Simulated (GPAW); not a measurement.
# Optical response of BaZrO3

Aim: the dielectric function of BaZrO3, and the optical constants that follow from it.

Calculated with GPAW 26.7.0; DFT, PBE, plane-wave PAW (GPAW data sets), scalar-relativistic, RPA, optical limit.

### 1. The starting structure

The structure is cubic, space group Pm-3m (No. 221). The conventional cell has a = 4.191 Å, b = 4.191 Å, c = 4.191 Å, α = 90.00°, β = 90.00°, γ = 90.00°. Ba has 12 O at 2.96 Å nearest. Zr has 6 O at 2.10 Å nearest. Nearest to O lie 2 Zr at 2.10 Å and 4 Ba at 2.96 Å. Farther neighbours and most contacts between anions are not listed.

### 2. Ground state

The self-consistent density comes first; it also tells whether there is a gap, which decides the occupations and the need for a Drude term.

This step: DFT, PBE, plane-wave PAW (GPAW data sets), scalar-relativistic, ground state (GPAW 26.7.0).

File gs.py:

```python
from ase import Atoms
from ase.dft.bandgap import bandgap
from gpaw import GPAW, PW, FermiDirac

atoms = Atoms(['Ba', 'Zr', 'O', 'O', 'O'],
              cell=[[4.191340000000, 0.000000000000, 0.000000000000],
                    [0.000000000000, 4.191340000000, 0.000000000000],
                    [0.000000000000, 0.000000000000, 4.191340000000]],
              scaled_positions=[[0.000000000000, 0.000000000000, 0.000000000000],
                                [0.500000000000, 0.500000000000, 0.500000000000],
                                [0.500000000000, 0.500000000000, 0.000000000000],
                                [0.500000000000, 0.000000000000, 0.500000000000],
                                [0.000000000000, 0.500000000000, 0.500000000000]],
              pbc=[True, True, True])
atoms.calc = GPAW(mode=PW(500), xc='PBE', kpts={'size': (5, 5, 5), 'gamma': True},
                  occupations=FermiDirac(0.05), maxiter=150, txt='gs.txt')
print('energy (eV)', atoms.get_potential_energy())
print('Fermi level (eV)', atoms.calc.get_fermi_level())
print('valence electrons', atoms.calc.get_number_of_electrons())
print('gap (eV)', bandgap(atoms.calc, output=None)[0])
print('direct gap (eV)', bandgap(atoms.calc, direct=True, output=None)[0])
atoms.calc.write('gs.gpw')
```

Run with:

```
> OMP_NUM_THREADS=1 python gs.py
```

Numbers of over 12 decimals in the logs are rounded to 6 here.

Output:

```text
__  _  _
 | _ |_)|_||  |
 |__||  | ||/\| - 26.7.0

Versions:
  Python: 3.12.14
  ASE:    3.29.0
  Numpy:  2.5.5
  Scipy:  1.18.1
  Libxc:  7.0.0

Input parameters:
  mode=PW(ecut=500.0),
  kpts=MonkhorstPack(size=(5, 5, 5), gamma=True),
  maxiter=150,
  occupations=Occupations(name='fermi-dirac', width=0.05, fixmagmom=False),
  xc=XC(name='PBE')

Diagonalizing LCAO Hamiltonian
Converting LCAO to pw mode
    .---------.
   /|         |
  / |         |
 *  |         |
 | O|  Zr     |
 |  .---------.
 | /  OO     /
 |/         /
 Ba--------*

Atoms  # Å, Bohr magnetons
|   | symbol |        x |        y |        z |    initial magnetic moments |
| 0 |     Ba | 0.000000 | 0.000000 | 0.000000 | ( 0.0000,  0.0000,  0.0000) |
| 1 |     Zr | 2.095670 | 2.095670 | 2.095670 | ( 0.0000,  0.0000,  0.0000) |
| 2 |      O | 2.095670 | 2.095670 | 0.000000 | ( 0.0000,  0.0000,  0.0000) |
| 3 |      O | 2.095670 | 0.000000 | 2.095670 | ( 0.0000,  0.0000,  0.0000) |
| 4 |      O | 0.000000 | 2.095670 | 2.095670 | ( 0.0000,  0.0000,  0.0000) |

Unit cell  # Å
| periodic |        x |        y |        z |  lengths |    angles |
|      yes | 4.191340 | 0.000000 | 0.000000 | 4.191340 | 90.000000 |
|      yes | 0.000000 | 4.191340 | 0.000000 | 4.191340 | 90.000000 |
|      yes | 0.000000 | 0.000000 | 4.191340 | 4.191340 | 90.000000 |

Number of symmetries: 48
Symmetry operations  # r_c * U_cc + t_c -> r_c
|    | kind |            matrix            |
|  0 |  E   |  1, 0, 0,  0, 1, 0,  0, 0, 1 |
|  1 |  σ   |  1, 0, 0,  0, 1, 0,  0, 0,-1 |
|  2 |  σ   |  1, 0, 0,  0, 0, 1,  0, 1, 0 |
|  3 |  C4  |  1, 0, 0,  0, 0, 1,  0,-1, 0 |
|  4 |  C4  |  1, 0, 0,  0, 0,-1,  0, 1, 0 |
|  5 |  σ   |  1, 0, 0,  0, 0,-1,  0,-1, 0 |
|  6 |  σ   |  1, 0, 0,  0,-1, 0,  0, 0, 1 |
|  7 |  C2  |  1, 0, 0,  0,-1, 0,  0, 0,-1 |
|  8 |  σ   |  0, 1, 0,  1, 0, 0,  0, 0, 1 |
|  9 |  C2  |  0, 1, 0,  1, 0, 0,  0, 0,-1 |
| 10 |  C3  |  0, 1, 0,  0, 0, 1,  1, 0, 0 |
| 11 |  S6  |  0, 1, 0,  0, 0, 1, -1, 0, 0 |
| 12 |  S6  |  0, 1, 0,  0, 0,-1,  1, 0, 0 |
| 13 |  C3  |  0, 1, 0,  0, 0,-1, -1, 0, 0 |
| 14 |  C4  |  0, 1, 0, -1, 0, 0,  0, 0, 1 |
| 15 |  S4  |  0, 1, 0, -1, 0, 0,  0, 0,-1 |
| 16 |  C3  |  0, 0, 1,  1, 0, 0,  0, 1, 0 |
| 17 |  S6  |  0, 0, 1,  1, 0, 0,  0,-1, 0 |
| 18 |  σ   |  0, 0, 1,  0, 1, 0,  1, 0, 0 |
| 19 |  C4  |  0, 0, 1,  0, 1, 0, -1, 0, 0 |
| 20 |  C2  |  0, 0, 1,  0,-1, 0,  1, 0, 0 |
| 21 |  S4  |  0, 0, 1,  0,-1, 0, -1, 0, 0 |
| 22 |  S6  |  0, 0, 1, -1, 0, 0,  0, 1, 0 |
| 23 |  C3  |  0, 0, 1, -1, 0, 0,  0,-1, 0 |
| 24 |  S6  |  0, 0,-1,  1, 0, 0,  0, 1, 0 |
| 25 |  C3  |  0, 0,-1,  1, 0, 0,  0,-1, 0 |
| 26 |  C4  |  0, 0,-1,  0, 1, 0,  1, 0, 0 |
| 27 |  σ   |  0, 0,-1,  0, 1, 0, -1, 0, 0 |
| 28 |  S4  |  0, 0,-1,  0,-1, 0,  1, 0, 0 |
| 29 |  C2  |  0, 0,-1,  0,-1, 0, -1, 0, 0 |
| 30 |  C3  |  0, 0,-1, -1, 0, 0,  0, 1, 0 |
| 31 |  S6  |  0, 0,-1, -1, 0, 0,  0,-1, 0 |
| 32 |  C4  |  0,-1, 0,  1, 0, 0,  0, 0, 1 |
| 33 |  S4  |  0,-1, 0,  1, 0, 0,  0, 0,-1 |
| 34 |  S6  |  0,-1, 0,  0, 0, 1,  1, 0, 0 |
| 35 |  C3  |  0,-1, 0,  0, 0, 1, -1, 0, 0 |
| 36 |  C3  |  0,-1, 0,  0, 0,-1,  1, 0, 0 |
| 37 |  S6  |  0,-1, 0,  0, 0,-1, -1, 0, 0 |
| 38 |  σ   |  0,-1, 0, -1, 0, 0,  0, 0, 1 |
| 39 |  C2  |  0,-1, 0, -1, 0, 0,  0, 0,-1 |
| 40 |  σ   | -1, 0, 0,  0, 1, 0,  0, 0, 1 |
| 41 |  C2  | -1, 0, 0,  0, 1, 0,  0, 0,-1 |
| 42 |  C2  | -1, 0, 0,  0, 0, 1,  0, 1, 0 |
| 43 |  S4  | -1, 0, 0,  0, 0, 1,  0,-1, 0 |
| 44 |  S4  | -1, 0, 0,  0, 0,-1,  0, 1, 0 |
| 45 |  C2  | -1, 0, 0,  0, 0,-1,  0,-1, 0 |
| 46 |  C2  | -1, 0, 0,  0,-1, 0,  0, 0, 1 |
| 47 |  i   | -1, 0, 0,  0,-1, 0,  0, 0,-1 |

BZ-sampling:
  Number of BZ points: 125
  Number of IBZ points: 10

  Monkhorst-Pack size: [5, 5, 5]
  Monkhorst-Pack shift: [0, 0, 0]

K-points  # in reciprocal-cell coordinates
|   |                                coordinates |     weight |
| 0 | (  0.00000000,   0.00000000,   0.00000000) | 0.00800000 |
| 1 | (  0.20000000,   0.00000000,   0.00000000) | 0.04800000 |
| 2 | (  0.20000000,   0.20000000,   0.00000000) | 0.09600000 |
| 3 | (  0.20000000,   0.20000000,   0.20000000) | 0.06400000 |
| 4 | (  0.40000000,   0.00000000,   0.00000000) | 0.04800000 |
| 5 | (  0.40000000,   0.20000000,   0.00000000) | 0.19200000 |
| 6 | (  0.40000000,   0.20000000,   0.20000000) | 0.19200000 |
| 7 | (  0.40000000,   0.40000000,   0.00000000) | 0.09600000 |
| 8 | (  0.40000000,   0.40000000,   0.20000000) | 0.19200000 |
| 9 | (  0.40000000,   0.40000000,   0.40000000) | 0.06400000 |

Plane wave coefficients: 1887
Cutoff: 500.0 eV

Spin-components: 1 (collinear spins)
Bands:           28
Projectors:      27
Spin-degeneracy: 2
Datatype:        complex128

Parallelization:
  kpt:    1
  domain: 1
  band:   1

Density:
  Valence electrons: 40.0
  Components: 1
  Grid points: [24 24 24]
  Charge: 0.0  # |e|

Potential:
  Grid points: [24 24 24]

species:
  Ba:
    name:    Barium
    id:
    Z:       56.0
    valence: 10
    core:    46
    charge:  0.0  # [|e|]
    compensation charges:
      type: gauss
      rc: 0.37  # [Å]
      lmax: 2
    cutoffs:
      filter: 2.06  # [Å]
      core: 2.33  # [Å]
    projectors
    | kind |    occ | energy [eV] | rcut [Å] |
    |   5s |  2.000 |     -33.644 |    1.164 |
    |   6s |  2.000 |      -3.229 |    1.164 |
    |   5p |  6.000 |     -18.744 |    1.164 |
    |    p |        |       0.000 |    1.164 |
    |    d |        |       0.000 |    1.164 |
    |    d |        |      27.211 |    1.164 |

    Using partial waves for Ba as LCAO basis

  Zr:
    name:    Zirconium
    id:
    Z:       40.0
    valence: 12
    core:    28
    charge:  0.0  # [|e|]
    compensation charges:
      type: gauss
      rc: 0.40  # [Å]
      lmax: 2
    cutoffs:
      filter: 2.39  # [Å]
      core: 1.59  # [Å]
    projectors
    | kind |    occ | energy [eV] | rcut [Å] |
    |   4s |  2.000 |     -54.478 |    1.323 |
    |   5s |  2.000 |      -4.438 |    1.323 |
    |   4p |  6.000 |     -32.467 |    1.334 |
    |   5p |  0.000 |      -1.470 |    1.334 |
    |   4d |  2.000 |      -3.600 |    1.244 |
    |    d |        |      23.611 |    1.244 |

    Using partial waves for Zr as LCAO basis

  O:
    name:    Oxygen
    id:
    Z:       8.0
    valence: 6
    core:    2
    charge:  0.0  # [|e|]
    compensation charges:
      type: gauss
      rc: 0.21  # [Å]
      lmax: 2
    cutoffs:
      filter: 1.17  # [Å]
      core: 0.83  # [Å]
    projectors
    | kind |    occ | energy [eV] | rcut [Å] |
    |   2s |  2.000 |     -23.961 |    0.688 |
    |   2p |  4.000 |      -9.029 |    0.598 |
    |    s |        |       3.251 |    0.688 |
    |    p |        |      18.182 |    0.598 |
    |    d |        |       0.000 |    0.619 |

    Using partial waves for O as LCAO basis

Reference energy: -325293.970650  # eV

eigensolver:
  PPCG
  Converge bands: occupied
  niter=2

density mixing:
  MSR1-Mixer
  Pratt-step length: 0.05
  Maximum mixing coefficient: 0.75
  Old densities: 10
  SVD Regularization: 0.005
  Good broyden scale: 1.0
  Trust region scale: 1.0
  Backstep threshold: 4.0
  History deletion threshold: 6.0
  Fourier metric: weight=20.0, sigma=0.015

occupation numbers:
  Fermi-Dirac:
    width: 0.0500  # eV

poisson solver:
  ecut: 4000.0  # eV

xc functional:
  name: PBE with 2 nearest neighbor stencil

convergence criteria:
- Maximum [total energy] change in last 3 cyles: 0.0005 eV / valence electron
- Maximum integral of absolute [dens]ity change: 0.0001 electrons / valence electron
- Maximum integral of absolute [eigenst]ate change: 4e-08 eV^2 / valence electron
maximum number of iterations: 150

SCF iterations
|iter     |      energy | eigst |  dens |
|iter:   1||  -44.427827 | +0.10 |       |
|iter:   2||  -43.138445 | -1.39 | -0.88 |
|iter:   3||  -40.081797 | -0.32 | -0.94 |
|iter:   4||  -40.069622 | -1.97 | -1.50 |
|iter:   5||  -40.078224c| -2.81 | -1.72 |
|iter:   6||  -40.079228c| -4.20 | -2.56 |
|iter:   7||  -40.079353c| -5.27 | -3.07 |
|iter:   8||  -40.079362c| -6.30 | -3.67 |
|iter:   9||  -40.079362c| -7.79c| -4.63c|

Converged in 9 steps
SCF loop duration: 10.323 s (1.147 s/step)
Energy contributions relative to reference atoms: (reference = -325293.970650)

Energy contributions:
  Kinetic:          36.648739
  Coulomb:         -37.796806
  Zero:              0.187636
  External:          0.000000
  Xc:              -39.118931
  Entropy:          -0.000000
  Spinorbit:         0.000000
  ----------------------------
  Free energy:     -40.079362
  Extrapolated:    -40.079362

dipole moment: (-37.144108, -37.144108, -37.144108)  # |e|*Ang

Fermi level: 8.201
Eigenvalues  # (at kpt = [0.000, 0.000, 0.000])
| band index |      eig [eV] | occ [0-2] |
|          0 |       -39.807 |     2.000 |
|        ... |               |           |
|         12 |         5.779 |     2.000 |
|         13 |         5.779 |     2.000 |
|         14 |         6.234 |     2.000 |
|         15 |         6.234 |     2.000 |
|         16 |         6.234 |     2.000 |
|         17 |         7.019 |     2.000 |
|         18 |         7.019 |     2.000 |
|         19 |         7.019 |     2.000 |
|         20 |        10.423 |     0.000 |
|         21 |        10.423 |     0.000 |
|         22 |        10.423 |     0.000 |
|         23 |        11.907 |     0.000 |
|         24 |        11.907 |     0.000 |
|         25 |        13.143 |     0.000 |
|         26 |        14.652 |     0.000 |
|         27 |        14.652 |     0.000 |

Gap: 3.306 eV
Transition (v -> c):
  (s=0, k=9, n=19, [0.40, 0.40, 0.40]) -> (s=0, k=0, n=20, [0.00, 0.00, 0.00])
Direct/indirect transitions are different
Direct gap: 3.404 eV
Transition at: (s=0, k=0, n=19, [0.00, 0.00, 0.00])

--- standard output ---
energy (eV) -40.079362
Fermi level (eV) 8.201034
valence electrons 40.0
gap (eV) 3.306221
direct gap (eV) 3.404488
```

Run time: 13 s. Hardware: 1 thread of Arm Neoverse V1, shared host; peak memory 0.16 GiB.

This step gave:

* energy: -40.08 eV
* Fermi energy: 8.201 eV
* gap on the k-mesh: 3.306 eV
* direct gap on the mesh: 3.404 eV
* electrons: 40

There is a gap, 3.31 eV on this mesh (points off the mesh can give less), so no carriers' term is needed.

### 3. Bands for the response

The response needs many more empty bands than the density does.

This step: DFT, PBE, plane-wave PAW (GPAW data sets), scalar-relativistic, bands at fixed density (GPAW 26.7.0).

File nscf.py:

```python
from ase.dft.bandgap import bandgap
from gpaw import GPAW, FermiDirac

calc = GPAW('gs.gpw').fixed_density(kpts={'size': (7, 7, 7), 'gamma': True}, nbands=80, convergence={'bands': 74},
                                    occupations=FermiDirac(0.001), txt='nscf.txt')
print('gap (eV)', bandgap(calc, output=None)[0])
print('direct gap (eV)', bandgap(calc, direct=True, output=None)[0])
print('top band over the Fermi level (eV)', min(calc.get_eigenvalues(kpt=k)[73] for k in range(len(calc.get_ibz_k_points()))) - calc.get_fermi_level())
calc.write('full.gpw', mode='all')
```

Run with:

```
> OMP_NUM_THREADS=1 python nscf.py
```

Output:

```text
Diagonalizing LCAO Hamiltonian
Converting LCAO to pw mode
convergence criteria:
- Maximum integral of absolute [eigenst]ate change: 4e-08 eV^2 / valence electron
maximum number of iterations: 150

SCF iterations
|iter     |      energy | eigst |  dens |
|iter:   1||             | +3.64 |       |
|iter:   2||             | +2.48 |       |
|iter:   3||             | +1.50 |       |
|iter:   4||             | +0.60 |       |
|iter:   5||             | -0.05 |       |
|iter:   6||             | -0.65 |       |
|iter:   7||             | -1.28 |       |
|iter:   8||             | -1.89 |       |
|iter:   9||             | -2.56 |       |
|iter:  10||             | -3.20 |       |
|iter:  11||             | -3.92 |       |
|iter:  12||             | -4.57 |       |
|iter:  13||             | -5.28 |       |
|iter:  14||             | -5.95 |       |
|iter:  15||             | -6.67 |       |
|iter:  16||             | -7.17 |       |
|iter:  17||             | -7.53c|       |
SCF steps: 17
  __  _  _
 | _ |_)|_||  |
 |__||  | ||/\| - 26.7.0

Versions:
  Python: 3.12.14
  ASE:    3.29.0
  Numpy:  2.5.5
  Scipy:  1.18.1
  Libxc:  7.0.0

Input parameters:
  mode=PW(ecut=500.0),
  convergence={'bands': 74},
  gpts=array([24, 24, 24]),
  kpts=MonkhorstPack(size=(7, 7, 7), gamma=True),
  maxiter=150,
  nbands=80,
  occupations=Occupations(name='fermi-dirac', width=0.001, fixmagmom=False),
  parallel={},
  xc=XC(name='PBE')

--- standard output ---
gap (eV) 3.258704
direct gap (eV) 3.404488
top band over the Fermi level (eV) 37.579694
```

The job ended after 1.7 min (1 thread; peak memory 0.23 GiB).

This step gave:

| Quantity | Value |
| --- | --- |
| gap on the k-mesh | 3.259 eV |

(Continued in part 2 of 2.)

[Machine, clock and banner lines and Python warnings are left out of the logs.]

[Logs are printed without paths, hosts, clocks, repeated set-up lines and the standing remarks that a program may print on its own settings, such as how far it seeks lower states.]

[Hosts, paths, dates, database ids (printed as entryN), source tags and the programs' standing remarks are cut or masked in the printed files.]
